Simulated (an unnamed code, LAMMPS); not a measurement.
# Amorphous Ga2O3 (100 atoms) in motion

How do the atoms of amorphous Ga2O3 (100 atoms) move, and what local order do they keep?

Program: the unnamed code. Level of theory: Kohn-Sham DFT, PBE, PAW (set soft_2), plane waves. Results are calculated unless marked as measured.

Measured values to set the calculation against. The optical band gap of a magnetron-sputtered, nitrogen-annealed Ga2O3 film, amorphous by X-ray diffraction but with some nanocrystallites and oxygen deficiency, was obtained from its UV-visible transmittance (“Ultra‐High Performance Amorphous Ga2O3 Photodetector Arrays for Solar‐Blind Imaging”, 2021, PMC8529488): optical gap 4.98 eV.

## 1. The structure

The cell holds 100 atoms: 40 Ga and 60 O. Cell: a = 10.056 Å, b = 10.056 Å, c = 10.056 Å, α = 90.0°, β = 90.0°, γ = 90.0°. 100 atoms (40 Fe, 60 O) placed at random at 4.44 g/cm³, melted at 5000 K for 10 ps at fixed volume with the Morse and Coulomb pair potential with partial charges (Pedone, Malavasi, Menziani, Cormack and Segre, J. Phys. Chem. B 110, 11780 (2006)). Quenched from 5000 K to 300 K at 200 K/ps and fixed volume, held 10 ps at zero pressure, then minimised at fixed cell. Then Fe was replaced by Ga and the cell scaled by 1.003 (the potential has no terms for the new elements, so the cell is a start for a DFT relaxation).

What the set-up can't give: The quench rate of 200 K/ps is orders of magnitude faster than experiment, which tends to freeze in extra defects. The network of bonds at the start is that of the classical potential that made the cell. Sampling is at Γ alone, for a cell whose shortest periodic width is 10 Å.

## 2. The classical run that made the cell

A classical potential supplies the starting structure, since it reaches far longer times than DFT.

This step: classical MD, Morse and Coulomb pair potential with partial charges (Pedone, Malavasi, Menziani, Cormack and Segre, J. Phys. Chem. B 110, 11780 (2006)) (LAMMPS 22 Jul 2025 - Update 4).

in.lmp reads:

```
# melt-quench of Fe40O60
units metal
atom_style charge
boundary p p p
region box block 0 10.6133 0 10.6133 0 10.6133
create_box 2 box
mass 1 55.8450   # Fe
mass 2 15.9990   # O
create_atoms 1 random 40 525667 NULL overlap 1.5 maxtry 2000
create_atoms 2 random 60 525674 NULL overlap 1.5 maxtry 2000
pair_style hybrid/overlay pedone 5.5 coul/long 8.0
pair_coeff * * coul/long
pair_coeff 1 2 pedone 0.418981 1.620376 2.382183 2   # Fe-O
pair_coeff 2 2 pedone 0.042395 1.379316 3.618701 22   # O-O
set type 1 charge 1.8
set type 2 charge -1.2
kspace_style pppm 1.0e-4
neigh_modify delay 0 every 1 check yes
thermo_style custom step time temp pe press density
thermo_modify norm yes
timestep 0.002
thermo 100
min_style cg
minimize 1e-4 1e-4 200 2000
reset_timestep 0
velocity all create 5000 525668 mom yes dist gaussian
fix lim all nve/limit 0.05
fix lan all langevin 5000 5000 0.2 525669 zero yes
thermo 500
run 1000 post no
unfix lim
unfix lan
thermo 833
fix md all nvt temp 5000 5000 0.2
run 5000 post no
unfix md
thermo 1175
fix md all nvt temp 5000 300 0.2
run 11750 post no
unfix md
thermo 1666
fix md all npt temp 300 300 0.2 iso 0 0 2
run 5000 post no
unfix md
thermo 100
min_style cg
minimize 0 1e-3 2000 20000
write_dump all custom glass.dump id type xs ys zs modify sort id
```

Started as:

```sh
$ lmp -in in.lmp -log none -nocite
```

Numbers of over 12 decimals in the logs are rounded to 6 here.

What it wrote:

```text
LAMMPS (22 Jul 2025 - Update 4)
Created orthogonal box = (0 0 0) to (10.6133 10.6133 10.6133)
Created 40 atoms
Created 60 atoms
PPPM initialization ...
  G vector (1/distance) = 0.38486311
  grid = 12 12 12
  estimated relative force accuracy = 4.7705774e-05
   Step          Time           Temp          PotEng         Press         Density
         0   0              0             -2.6254022      699915.94      4.4360588
        69   0.138          0             -13.101578     -142884.46      4.4360588
69 steps with 100 atoms
Minimization stats:
  Stopping criterion = energy tolerance
  Energy initial, next-to-last, final =
     -2.62540218232246  -13.1002725541879  -13.1015781805113
  Force two-norm initial, final = 275.00441 1.518276
  Iterations, force evaluations = 69 79
   Step          Time           Temp          PotEng         Press         Density
[... 12 lines left out ...]
[... 1 line left out ...]
5000 steps with 100 atoms
   Step          Time           Temp          PotEng         Press         Density
[... 12 lines left out ...]
11750 steps with 100 atoms
   Step          Time           Temp          PotEng         Press         Density
[... 3 lines left out ...]
     21658   43.316         311.43507     -13.330945      11825.061      5.3033108
     22750   45.5           349.86599     -13.332136     -6654.977       5.2626472
5000 steps with 100 atoms
   Step          Time           Temp          PotEng         Press         Density
     22750   45.5           349.86599     -13.332127     -6647.8326      5.2626472
     22760   45.52          349.86599     -13.36786      -15245.72       5.2626472
10 steps with 100 atoms
Minimization stats:
  Stopping criterion = linesearch alpha is zero
  Energy initial, next-to-last, final =
     -13.3321265529782  -13.3678596698302  -13.3678596698302
  Force two-norm initial, final = 11.307719 0.64292373
  Iterations, force evaluations = 10 55
```

## 3. Single point at the start

A single point comes first, to see the forces before anything moves.

input.yaml reads:

```yaml
crystal:
  lattice:
    - [10.05578, 0.0, 0.0]
    - [0.0, 10.05578, 0.0]
    - [0.0, 0.0, 10.05578]
  atoms:
    - { symbol: Ga, position: [0.61396, 0.10328, 0.06539] }
    - { symbol: Ga, position: [0.80453, 0.86406, 0.63278] }
    - { symbol: Ga, position: [0.92691, 0.33734, 0.64869] }
    - { symbol: Ga, position: [0.5072, 0.48962, 0.0223] }
    - { symbol: Ga, position: [0.72167, 0.55081, 0.77009] }
    - { symbol: Ga, position: [0.97923, 0.11581, 0.90678] }
    - { symbol: Ga, position: [0.45965, 0.3118, 0.80366] }
    - { symbol: Ga, position: [0.30507, 0.73795, 0.42522] }
    - { symbol: Ga, position: [0.98509, 0.51412, 0.00398] }
    - { symbol: Ga, position: [0.17098, 0.83478, 0.12774] }
    - { symbol: Ga, position: [0.52266, 0.92588, 0.6114] }
    - { symbol: Ga, position: [0.69921, 0.10757, 0.76416] }
    - { symbol: Ga, position: [0.76808, 0.32826, 0.94765] }
    - { symbol: Ga, position: [0.78815, 0.36192, 0.2676] }
    - { symbol: Ga, position: [0.81617, 0.10179, 0.41131] }
    - { symbol: Ga, position: [0.0365, 0.0633, 0.63662] }
    - { symbol: Ga, position: [0.02174, 0.55149, 0.31715] }
    - { symbol: Ga, position: [0.57662, 0.65336, 0.42326] }
    - { symbol: Ga, position: [0.35485, 0.14166, 0.58927] }
    - { symbol: Ga, position: [0.31219, 0.06097, 0.89485] }
    - { symbol: Ga, position: [0.95655, 0.81844, 0.88643] }
    - { symbol: Ga, position: [0.23222, 0.60595, 0.94175] }
    - { symbol: Ga, position: [0.10274, 0.26062, 0.13398] }
    - { symbol: Ga, position: [0.75343, 0.66384, 0.17054] }
    - { symbol: Ga, position: [0.02424, 0.81732, 0.40781] }
    - { symbol: Ga, position: [0.29064, 0.44063, 0.5083] }
    - { symbol: Ga, position: [0.89222, 0.92355, 0.16426] }
    - { symbol: Ga, position: [0.22335, 0.84943, 0.70551] }
    - { symbol: Ga, position: [0.41917, 0.62072, 0.69969] }
    - { symbol: Ga, position: [0.0659, 0.59088, 0.66037] }
    - { symbol: Ga, position: [0.45348, 0.81154, 0.12258] }
    - { symbol: Ga, position: [0.81475, 0.57127, 0.49707] }
    - { symbol: Ga, position: [0.06966, 0.27331, 0.42173] }
    - { symbol: Ga, position: [0.28694, 0.52543, 0.21878] }
    - { symbol: Ga, position: [0.41112, 0.24795, 0.25994] }
    - { symbol: Ga, position: [0.17527, 0.3308, 0.83651] }
    - { symbol: Ga, position: [0.65613, 0.79432, 0.90662] }
    - { symbol: Ga, position: [0.57969, 0.97672, 0.33706] }
    - { symbol: Ga, position: [0.24307, 0.01534, 0.3565] }
    - { symbol: Ga, position: [0.58115, 0.3293, 0.5365] }
    - { symbol: O, position: [0.14984, 0.45776, 0.09463] }
    - { symbol: O, position: [0.07585, 0.94218, 0.26745] }
    - { symbol: O, position: [0.19179, 0.19624, 0.98046] }
    - { symbol: O, position: [0.00261, 0.97029, 0.01882] }
    - { symbol: O, position: [0.95907, 0.22264, 0.26654] }
    - { symbol: O, position: [0.69584, 0.5436, 0.32109] }
    - { symbol: O, position: [0.95533, 0.30068, 0.00286] }
    - { symbol: O, position: [0.37242, 0.97453, 0.71191] }
    - { symbol: O, position: [0.17583, 0.13022, 0.50862] }
    - { symbol: O, position: [0.17261, 0.42327, 0.3462] }
    - { symbol: O, position: [0.50112, 0.09776, 0.21692] }
    - { symbol: O, position: [0.54474, 0.18733, 0.65983] }
    - { symbol: O, position: [0.68727, 0.25548, 0.40029] }
    - { symbol: O, position: [0.56545, 0.65877, 0.80096] }
    - { symbol: O, position: [0.3378, 0.65795, 0.09117] }
    - { symbol: O, position: [0.91136, 0.42224, 0.42133] }
    - { symbol: O, position: [0.92552, 0.19073, 0.53172] }
    - { symbol: O, position: [0.02621, 0.23089, 0.76713] }
    - { symbol: O, position: [0.80784, 0.74271, 0.78274] }
    - { symbol: O, position: [0.30205, 0.71688, 0.81105] }
    - { symbol: O, position: [0.46141, 0.75593, 0.55197] }
    - { symbol: O, position: [0.34561, 0.45245, 0.89864] }
    - { symbol: O, position: [0.40039, 0.57326, 0.3761] }
    - { symbol: O, position: [0.29717, 0.91883, 0.01939] }
    - { symbol: O, position: [0.67828, 0.99848, 0.51072] }
    - { symbol: O, position: [0.99337, 0.65144, 0.48544] }
    - { symbol: O, position: [0.23108, 0.17972, 0.25593] }
    - { symbol: O, position: [0.8135, 0.79957, 0.03335] }
    - { symbol: O, position: [0.29923, 0.22934, 0.74172] }
    - { symbol: O, position: [0.15693, 0.68039, 0.28848] }
    - { symbol: O, position: [0.76505, 0.12347, 0.94994] }
    - { symbol: O, position: [0.75766, 0.02037, 0.24696] }
    - { symbol: O, position: [0.13744, 0.00011, 0.7871] }
    - { symbol: O, position: [0.88678, 0.51423, 0.6712] }
    - { symbol: O, position: [0.48502, 0.16512, 0.92922] }
    - { symbol: O, position: [0.05316, 0.76659, 0.72868] }
    - { symbol: O, position: [0.07355, 0.70756, 0.01041] }
    - { symbol: O, position: [0.1935, 0.86941, 0.50804] }
    [... 16 atom lines left out ...]
    - { symbol: O, position: [0.90386, 0.51227, 0.17841] }
    - { symbol: O, position: [0.65247, 0.49725, 0.5741] }
    - { symbol: O, position: [0.771, 0.28402, 0.74148] }
    - { symbol: O, position: [0.42282, 0.43897, 0.64798] }
    - { symbol: O, position: [0.57424, 0.91627, 0.02773] }
    - { symbol: O, position: [0.41842, 0.40084, 0.16316] }
kpoints:
  mp_grid: { grid: [1, 1, 1] }
hamiltonian:
  xc: pbe
scf:
  occupations: { method: fixed }
output:
  forces: true
```

Started as:

```sh
$ dft run input.yaml --threads 4 --pin off --max-ram 8192MiB --backend cpu --events-out ev --progress --plain --runs-dir out
```

What it wrote:

```text
Engine: dft, aarch64-unknown-linux-gnu
Pseudopotentials: kind: paw
Pseudopotential: Ga, paw, valence charge 13, recommended cutoff 420 eV (normal), Ga.paw
Pseudopotential: O, paw, valence charge 6, recommended cutoff 420 eV (normal), O.paw
[... 5 lines on functional and potentials left out ...]
Crystal: 100 atoms, lattice volume = 1016.828 Å³
Basis set: ecut = 420 eV, 19933 PW (Γ), exchange–correlation on 144×144×144 points (8 copies of the dense FFT grid, shifted against one another)
Bands: 540, of which v1, the nominal top of the filled ones, is band 440 counted from 1 (439 counted from 0)
Symmetry: 1 space group operations
Space group: P1 (ITA 1), of the structure as read, at distance tolerance 1.0e-4 Å
k-points: 1
[... 5 lines on functional and potentials left out ...]
Initial density: superposition of atomic densities (neutral atoms: chi_scale 0, normalization atom), corrected by the library's trained network
Initial wavefunctions: pseudopotential atomic-orbital guess
Functional: x = pbe(κ = 0.804, μ = 0.219515), c = pbe(β = 0.066725)
SCF iter   1: F=—  HF=-185379.697955 eV  |F-HF|=—  |Δ(HF+E_count)|=         —  Δρ=2.78e-3  dr2=9.93e-2  ethr=1.77e-3  ⟨swp⟩=4.0  Hψ=1535  notcnv=0  defer=98
preconditioner: auto → Resta (q_TF=auto, 2.663 Å⁻¹)  ε∞=4.9  [insulator: Δε(μ)=1.536 eV  Ē_g=17.460 eV  n_scr=340 (ndim 8)  ℏωp=34.5 eV  f_vac=0.028  ε∞_Penn≈4.9]
SCF iter   2: F=—  HF=-185379.682552 eV  |F-HF|=—  |Δ(HF+E_count)|=   1.54e-2  Δρ=1.45e-3  dr2=1.86e-2  ethr=1.13e-5  ⟨swp⟩=2.0  Hψ=1029  notcnv=0  defer=98
SCF iter   3: F=—  HF=-185379.683358 eV  |F-HF|=—  |Δ(HF+E_count)|=   8.06e-4  Δρ=6.01e-4  dr2=5.54e-3  ethr=2.12e-6  ⟨swp⟩=2.0  Hψ=844  notcnv=0  defer=98
SCF iter   4: F=—  HF=-185379.683166 eV  |F-HF|=—  |Δ(HF+E_count)|=   1.92e-4  Δρ=1.92e-4  dr2=3.23e-4  ethr=6.29e-7  ⟨swp⟩=2.0  Hψ=631  notcnv=0  defer=98
SCF iter   5: F=—  HF=-185379.683181 eV  |F-HF|=—  |Δ(HF+E_count)|=   1.52e-5  Δρ=1.01e-4  dr2=8.94e-5  ethr=3.67e-8  ⟨swp⟩=2.0  Hψ=888  notcnv=0  defer=94
SCF iter   6: F=—  HF=-185379.684695 eV  |F-HF|=—  |Δ(HF+E_count)|=   1.51e-3  Δρ=2.79e-5  dr2=6.82e-6  ethr=1.02e-8  ⟨swp⟩=2.0  Hψ=927  notcnv=0  defer=92
SCF iter   7: F=—  HF=-185379.684697 eV  |F-HF|=—  |Δ(HF+E_count)|=   1.58e-6  Δρ=1.48e-5  dr2=1.96e-6  ethr=7.75e-10  ⟨swp⟩=2.0  Hψ=884  notcnv=0  defer=92
SCF iter   8: F=—  HF=-185379.684697 eV  |F-HF|=—  |Δ(HF+E_count)|=   5.16e-7  Δρ=5.17e-6  dr2=2.85e-7  ethr=2.22e-10  ⟨swp⟩=2.0  Hψ=836  notcnv=0  defer=92
SCF iter   9: F=-185379.684697 eV  HF=-185379.684698 eV  |F-HF|=4.74e-8  |Δ(HF+E_count)|=   1.75e-7  Δρ=3.18e-6  dr2=9.09e-8  ethr=1.14e-11  ⟨swp⟩=4.0  Hψ=1797  notcnv=0
SCF 1 converged in 9 iterations: F = -185379.684697 eV  dr2 = 9.09e-8
  greatest PAW one-centre occupation: 0.998 electrons in one spin orbital (limit 2), on the Ga atom at site 31 (counted from 0), in its partial waves of l = 2
SCF converged after 9 iterations
Free energy (F): -185379.684697 eV
Harris-Foulkes:  -185379.684698 eV  (|F-HF|=4.74e-8)
Internal energy: -185379.684697 eV  (E = F + TS)
E sigma→0 (E₀):  -185379.684697 eV
Fermi energy:    9.031482 eV
--- Per-component energies (eV) ---
  E_band       = -548.415266
  E_kinetic    = 15195.458106
  E_local      = -89791.782476  (includes V_loc(G=0)·N_el)
  E_nonlocal   = 20218.901842
  E_hartree    = 40499.465923
  E_xc         = -7120.118635
  E_vxc        = -7898.211374  (∫ρ·V_xc dr)
  E_paw        = -89441.296491  (= ΣΔE_a)
  E_vpaw       = -19271.862250  (= ΣTr[D̂ρ^β])
  E_aug_tail   = 0.143476  (compensation charges beyond the density's cutoff)
  E_ewald      = -74940.456443
  E_smearing   = -0.000000  (= −TS)
  E_closure    = -0.000000  (closes the sum)
  Σ components = -185379.684697   (vs F -185379.684697, Δ=0.00e0)
--- Forces (eV/Å), atoms counted from 1 ---
  atom   1  Ga    -0.23068513     0.64407071    -0.60649341
  atom   2  Ga    -0.29503731    -0.01167351    -0.35247666
  atom   3  Ga    -0.48139542    -0.49071349     0.32547791
  atom   4  Ga    -0.25558822    -0.48519956    -0.09459080
  atom   5  Ga    -0.16621131     0.19589953     0.00465018
  atom   6  Ga    -0.33935609     0.63567845     0.51932264
  atom   7  Ga    -0.11099940    -0.14762312     0.02852135
  atom   8  Ga    -0.41760749    -0.55013596     0.13888025
  atom   9  Ga     0.36362910    -0.62015498     0.65123541
  atom  10  Ga    -0.03435771    -0.07794539     0.63764719
  atom  11  Ga    -0.35090574    -0.29857710    -0.49792920
  atom  12  Ga     0.61256953     0.56040086     0.43096265
  atom  13  Ga     0.31435755    -0.23282967     0.46807148
  atom  14  Ga    -0.00114061     0.11895607     0.37403090
[...]
atom  99  O     -0.23603408    -0.29642984    -0.07503967
  atom 100  O      0.14701947     0.00948421     0.08500659
  max |Σ_I F_I| component: 6.87e-5 eV/Å
```

Elapsed: 31 s, on 4 threads of Arm Neoverse N1, shared host; peak memory 1.6 GiB; 2 min of CPU time.

In the SCF lines HF is the Harris–Foulkes energy and dr2 the Hartree energy of the density residual, in eV; the loop may stop once dr2 is under the threshold and the program's other checks hold. Hψ counts applications of the Hamiltonian.

The run gave:

```yaml
free_energy: -185379.6847 eV
free_energy_per_atom: -1853.7968 eV/atom
scf_cycles: 9
r_m_s_force_component: 0.3685 eV/Å
longest_force: 1.32 eV/Å
fermi_energy: 9.031 eV
```

The r.m.s. force component of 0.37 eV/Å sets the starting point.

Neighbours are counted within 2.50 Å (O-Ga).

Length of the force by element and coordination:

```
element  coordination  atoms  mean length of the force (eV/Å)  spread  least   most
     Ga           all     40                            0.629   0.254  0.187   1.32
     Ga             4      1                            0.653       0  0.653  0.653
     Ga             5     12                            0.748   0.290  0.357   1.32
     Ga             6     25                            0.560   0.220  0.187   0.97
     Ga             7      2                            0.766   0.122  0.643  0.888
      O           all     60                            0.561   0.240  0.143   1.22
      O             3     16                            0.656   0.320  0.143   1.22
      O             4     40                            0.524   0.194  0.226   1.01
      O             5      4                            0.554   0.163  0.373  0.799
```

(Continued in part 2 of 3.)

[Logs are printed without paths, hosts, clocks, repeated set-up lines and the standing remarks that a program may print on its own settings, such as how far it seeks lower states.]

[Hosts, paths, dates, database ids (printed as entryN), source tags and the programs' standing remarks are cut or masked in the printed files.]
